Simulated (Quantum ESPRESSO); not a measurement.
**CaO (Lime): functionals and potentials for phonons**

How much do the vibrations of CaO (Lime) move from one level of theory to another?

Method: DFT LDA, scalar-relativistic, plane waves, PseudoDojo norm-conserving pseudopotentials, in Quantum ESPRESSO 7.5.

## 1. The structure

The structure is cubic, space group Fm-3m (No. 225). Conventional cell: a = 4.813 Å, b = 4.813 Å, c = 4.813 Å, α = 90.00°, β = 90.00°, γ = 90.00°. Ca has 6 O at 2.41 Å nearest. Nearest to O lie 6 Ca at 2.41 Å. Farther neighbours and most contacts between anions are not listed.

## 2. A first look

Before anything dear is run, a loose run with smearing shows whether this is a metal and how far the cell is from rest.

Contents of probe.in:

```
 &control
    calculation='scf',
    prefix='x',
    outdir='./tmp',
    pseudo_dir='./pseudo',
    tprnfor=.true.,
    tstress=.true.,
    verbosity='high',
 /
 &system
    ibrav=0,
    nat=2,
    ntyp=2,
    ecutwfc=84.0,
    occupations='smearing',
    smearing='gaussian',
    degauss=0.01,
 /
 &electrons
    conv_thr=1.0d-07,
    mixing_beta=0.7,
    electron_maxstep=100,
 /
ATOMIC_SPECIES
 Ca     40.0780  Ca.upf
 O      15.9990  O.upf
CELL_PARAMETERS angstrom
    -2.406500000    0.000000000    2.406500000
     0.000000000    2.406500000    2.406500000
    -2.406500000    2.406500000    0.000000000
ATOMIC_POSITIONS crystal
 Ca     0.000000000   0.000000000   0.000000000
 O      0.500000000   0.500000000   0.500000000
K_POINTS automatic
 6 6 6 0 0 0
```

The run is started by

```bash
$ OMP_NUM_THREADS=1 mpirun -n 4 pw.x -nk 4 -in probe.in > probe.out
```

The log of the run:

```text
[banners, grids, parts of the stress and lines that vanish by symmetry left out]
Program PWSCF v.7.5
     Message from routine setup:
     using ibrav=0 with symmetry is DISCOURAGED, use correct ibrav instead
[...]
kinetic-energy cutoff     =      84.0000  Ry
     charge density cutoff     =     336.0000  Ry
     scf convergence threshold =      1.0E-07
[...]
Exchange-correlation= SLA  PW   NOGX NOGC
                           (   1   4   0   0   0   0   0)
[...]
48 Sym. Ops., with inversion, found
[...]
(     0          1          0      )
                  (     0          0          1      )
[...]
(  0.0000000  1.0000000  0.0000000 )
                  ( -0.0000000 -0.0000000  1.0000000 )
[...]
(     1          0         -1      )
                  (     0          0         -1      )
[...]
( -0.0000000 -1.0000000 -0.0000000 )
[...]
(     0          1         -1      )
                  (     0          1          0      )
[...]
( -1.0000000  0.0000000  0.0000000 )
                  (  0.0000000  1.0000000 -0.0000000 )
[...]
number of k points=    16  Gaussian smearing, width (Ry)=  0.0100
[...]
End of self-consistent calculation
[...]
the Fermi energy is     9.0721 ev
!    total energy              =    -110.66383837 Ry
[...]
convergence has been achieved in   8 iterations
[...]
atom    1 type  1   force =    -0.00000000   -0.00000000    0.00000000
     atom    2 type  2   force =     0.00000000   -0.00000000   -0.00000000
[...]
Total force =     0.000000     Total SCF correction =     0.000000
[...]
total   stress  (Ry/bohr**3)                   (kbar)     P=      -76.24
[...]
XML data file, charge density, pseudopotentials, collected wavefunctions

   JOB DONE.
```

Wall time 2.4 s (4 MPI ranks of Arm Neoverse V2, shared host); 9.3 s of CPU time.

Numbers from this step:

- volume per atom: 13.94 Å³
- pressure: -7.624 GPa
- gap on the k-mesh: 3.494 eV

A gap of 3.5 eV opens on this mesh, so the crystal is taken as an insulator; the start stands at -7.6 GPa.

## 3. Relaxation

The relaxation runs at a cutoff a fifth above that of the response, since stress converges more slowly with the basis than frequencies do. Forces and stress are brought to rest with tight thresholds.

Contents of relax.in:

```
 &control
    calculation='vc-relax',
    prefix='x',
    outdir='./tmp',
    pseudo_dir='./pseudo',
    tprnfor=.true.,
    tstress=.true.,
    forc_conv_thr=2.0d-05,
    etot_conv_thr=1.0d-07,
    nstep=40,
 /
 &system
    ibrav=0,
    nat=2,
    ntyp=2,
    ecutwfc=101,
    occupations='fixed',
    nbnd=10,
 /
 &electrons
    conv_thr=1.0d-11,
    mixing_beta=0.7,
    electron_maxstep=100,
 /
 &ions
 /
 &cell
    press_conv_thr=0.2,
 /
ATOMIC_SPECIES
 Ca     40.0780  Ca.upf
 O      15.9990  O.upf
CELL_PARAMETERS angstrom
    -2.406500000    0.000000000    2.406500000
     0.000000000    2.406500000    2.406500000
    -2.406500000    2.406500000    0.000000000
ATOMIC_POSITIONS crystal
 Ca     0.000000000   0.000000000   0.000000000
 O      0.500000000   0.500000000   0.500000000
K_POINTS automatic
 8 8 8 0 0 0
```

The run is started by

```bash
$ OMP_NUM_THREADS=1 mpirun -n 4 pw.x -nk 4 -in relax.in > relax.out
```

The log of the run:

```text
[banners, grids, parts of the stress and lines that vanish by symmetry left out]
[banner, memory and clock lines left out]
Program PWSCF v.7.5

[...]
kinetic-energy cutoff     =     101.0000  Ry
     charge density cutoff     =     404.0000  Ry
     scf convergence threshold =      1.0E-11
[...]
energy convergence thresh.=      1.0E-07
     force convergence thresh. =      2.0E-05
     press convergence thresh. =      2.0E-01
     Exchange-correlation= SLA  PW   NOGX NOGC
                           (   1   4   0   0   0   0   0)
[...]
48 Sym. Ops., with inversion, found
[...]
number of k points=    29
[...]
End of self-consistent calculation
[...]
highest occupied, lowest unoccupied level (ev):     7.3371   10.8305
!    total energy              =    -110.66387065 Ry
[...]
convergence has been achieved in  14 iterations
[...]
atom    1 type  1   force =     0.00000000   -0.00000000   -0.00000000
     atom    2 type  2   force =     0.00000000    0.00000000    0.00000000
     Total force =     0.000000     Total SCF correction =     0.000000
[...]
total   stress  (Ry/bohr**3)                   (kbar)     P=      -76.22
[...]
number of bfgs steps    =   0
[...]
CELL_PARAMETERS (angstrom)
[...]
ATOMIC_POSITIONS (crystal)
Ca              -0.0000000000       -0.0000000000       -0.0000000000
O                0.5000000000        0.5000000000        0.5000000000
[...]
New effective cutoffs (rho, wfc):  413.42  103.66
[...]
End of self-consistent calculation
[...]
highest occupied, lowest unoccupied level (ev):     7.7795   11.2536
!    total energy              =    -110.66665254 Ry
[...]
convergence has been achieved in   8 iterations
[...]
atom    1 type  1   force =    -0.00000000   -0.00000000    0.00000000
     atom    2 type  2   force =     0.00000000    0.00000000   -0.00000000
     Total force =     0.000000     Total SCF correction =     0.000000
[...]
total   stress  (Ry/bohr**3)                   (kbar)     P=      -35.73
[...]
number of bfgs steps    =   1
[...]
CELL_PARAMETERS (angstrom)
[...]
ATOMIC_POSITIONS (crystal)
Ca               0.0000000000       -0.0000000000        0.0000000000
O                0.5000000000        0.5000000000        0.5000000000
[...]
New effective cutoffs (rho, wfc):  422.70  105.99
[...]
End of self-consistent calculation
[...]
highest occupied, lowest unoccupied level (ev):     8.1711   11.6227
!    total energy              =    -110.66729816 Ry
[...]
convergence has been achieved in  12 iterations
[...]
atom    1 type  1   force =     0.00000000    0.00000000    0.00000000
     atom    2 type  2   force =     0.00000000    0.00000000    0.00000000
     Total force =     0.000000     Total SCF correction =     0.000000
[...]
total   stress  (Ry/bohr**3)                   (kbar)     P=        4.89
[...]
number of bfgs steps    =   2
[...]
CELL_PARAMETERS (angstrom)
[...]
ATOMIC_POSITIONS (crystal)
[...]
New effective cutoffs (rho, wfc):  421.59  105.71
[...]
End of self-consistent calculation
[...]
highest occupied, lowest unoccupied level (ev):     8.1239   11.5785
!    total energy              =    -110.66730903 Ry
[...]
convergence has been achieved in  10 iterations
[...]
atom    1 type  1   force =    -0.00000000   -0.00000000    0.00000000
     atom    2 type  2   force =     0.00000000    0.00000000    0.00000000
     Total force =     0.000000     Total SCF correction =     0.000000
[...]
total   stress  (Ry/bohr**3)                   (kbar)     P=       -0.25
[...]
number of bfgs steps    =   3
[...]
CELL_PARAMETERS (angstrom)
[...]
ATOMIC_POSITIONS (crystal)
[...]
New effective cutoffs (rho, wfc):  421.64  105.72
[...]
End of self-consistent calculation
[...]
highest occupied, lowest unoccupied level (ev):     8.1262   11.5807
!    total energy              =    -110.66730906 Ry
[...]
convergence has been achieved in   5 iterations
[...]
atom    1 type  1   force =    -0.00000000   -0.00000000   -0.00000000
     atom    2 type  2   force =    -0.00000000   -0.00000000    0.00000000
     Total force =     0.000000     Total SCF correction =     0.000000
[...]
total   stress  (Ry/bohr**3)                   (kbar)     P=       -0.00
[...]
bfgs converged in   5 scf cycles and   4 bfgs steps
[...]
End of BFGS Geometry Optimization
     Final enthalpy           =    -110.6673090560 Ry
     File ./tmp/x.bfgs deleted, as requested
[...]
CELL_PARAMETERS (angstrom)
[...]
ATOMIC_POSITIONS (crystal)
Ca               0.0000000000       -0.0000000000       -0.0000000000
O                0.5000000000        0.5000000000        0.5000000000
[...]
Final scf calculation at the relaxed structure.
[...]
kinetic-energy cutoff     =     101.0000  Ry
     charge density cutoff     =     404.0000  Ry
     scf convergence threshold =      1.0E-13
[...]
press convergence thresh. =      2.0E-01
     Exchange-correlation= SLA  PW   NOGX NOGC
                           (   1   4   0   0   0   0   0)
[...]
48 Sym. Ops., with inversion, found
[...]
number of k points=    29
[...]
c_bands:  1 eigenvalues not converged
     c_bands:  1 eigenvalues not converged
     c_bands:  1 eigenvalues not converged
[...]
End of self-consistent calculation
[...]
highest occupied, lowest unoccupied level (ev):     8.1262   11.5807
!    total energy              =    -110.66730707 Ry
[...]
convergence has been achieved in  14 iterations
[...]
atom    1 type  1   force =     0.00000000    0.00000000   -0.00000000
     atom    2 type  2   force =     0.00000000    0.00000000    0.00000000
     Total force =     0.000000     Total SCF correction =     0.000000
[...]
total   stress  (Ry/bohr**3)                   (kbar)     P=       -0.01
[...]
XML data file, charge density, pseudopotentials, collected wavefunctions
```

Elapsed: 33 s, on 4 MPI ranks; 2.2 min of CPU time.

Step by step:

```csv
step,energy less that of the first step (eV),largest force (eV/Å),pressure (GPa),volume (Å³)
1,0.0000,0.0000,-7.62,27.87
2,-0.0378,0.0000,-3.57,26.80
3,-0.0466,0.0000,0.49,25.93
4,-0.0468,0.0000,-0.03,26.03
5,-0.0468,0.0000,0.00,26.02
6,-0.0468,0.0000,0.00,26.02
```

```csv
"conventional cell, symmetrised",before,after,change
a (Å),4.813,4.704,-2.3 %
b (Å),4.813,4.704,-2.3 %
c (Å),4.813,4.704,-2.3 %
volume (Å³/atom),13.94,13.01,-6.6 %
```

Final coordinates:

```
CELL_PARAMETERS angstrom
-2.35206 0.00000 2.35206
0.00000 2.35206 2.35206
-2.35206 2.35206 0.00000
ATOMIC_POSITIONS crystal
Ca 0.00000 0.00000 0.00000
O 0.50000 0.50000 0.50000
```

The last row of the table of steps is pw.x's closing run on a basis chosen anew for the final cell, so its energy can jump.

Numbers from this step:

```yaml
volume_per_atom: 13.01 Å³
pressure: -0.001 GPa
gap_on_the_k_mesh: 3.454 eV
```

The volume changes by -6.6 % from the cell with which this run began.

## 4. Self-consistent run for the response

Perturbation theory inherits every error of the wavefunctions, so the threshold is set near the limit of the arithmetic. With a gap, occupations are fixed, which also allows the response to an electric field.

Contents of scf.in:

```
 &control
    calculation='scf',
    prefix='x',
    outdir='./tmp',
    pseudo_dir='./pseudo',
    tprnfor=.true.,
    tstress=.true.,
 /
 &system
    ibrav=0,
    nat=2,
    ntyp=2,
    ecutwfc=84.0,
    occupations='fixed',
    nbnd=10,
 /
 &electrons
    conv_thr=1.0d-12,
    mixing_beta=0.7,
    electron_maxstep=100,
 /
ATOMIC_SPECIES
 Ca     40.0780  Ca.upf
 O      15.9990  O.upf
CELL_PARAMETERS angstrom
    -2.352061945    0.000000000    2.352061945
     0.000000000    2.352061945    2.352061945
    -2.352061945    2.352061945    0.000000000
ATOMIC_POSITIONS crystal
 Ca     0.000000000   0.000000000   0.000000000
 O      0.500000000   0.500000000   0.500000000
K_POINTS automatic
 8 8 8 0 0 0
```

The run is started by

```bash
$ OMP_NUM_THREADS=1 mpirun -n 4 pw.x -nk 4 -in scf.in > scf.out
```

The log of the run:

```text
[banners, grids, parts of the stress and lines that vanish by symmetry left out]
[banner, memory and clock lines left out]
Program PWSCF v.7.5

[...]
kinetic-energy cutoff     =      84.0000  Ry
     charge density cutoff     =     336.0000  Ry
     scf convergence threshold =      1.0E-12
[...]
Exchange-correlation= SLA  PW   NOGX NOGC
                           (   1   4   0   0   0   0   0)
[...]
48 Sym. Ops., with inversion, found
[...]
number of k points=    29
[...]
End of self-consistent calculation
[...]
highest occupied, lowest unoccupied level (ev):     8.1262   11.5807
!    total energy              =    -110.66728575 Ry
[...]
convergence has been achieved in  27 iterations
[...]
atom    1 type  1   force =    -0.00000000   -0.00000000    0.00000000
     atom    2 type  2   force =     0.00000000    0.00000000   -0.00000000
     Total force =     0.000000     Total SCF correction =     0.000000
[...]
total   stress  (Ry/bohr**3)                   (kbar)     P=       -0.29
[...]
XML data file, charge density, pseudopotentials, collected wavefunctions
```

The job ended after 8 s (4 MPI ranks; 32 s of CPU time).

This step gave:

```
pressure : -0.02900 GPa
```

The cell stands at -0.029 GPa, close enough for phonons.

(Continued in part 2 of 5.)

[Host names and launcher messages were left out of these logs when they were recorded.]

[Logs are printed without paths, hosts, clocks, repeated set-up lines and the standing remarks that a program may print on its own settings, such as how far it seeks lower states.]

[Hosts, paths, dates, database ids (printed as entryN), source tags and the programs' standing remarks are cut or masked in the printed files.]
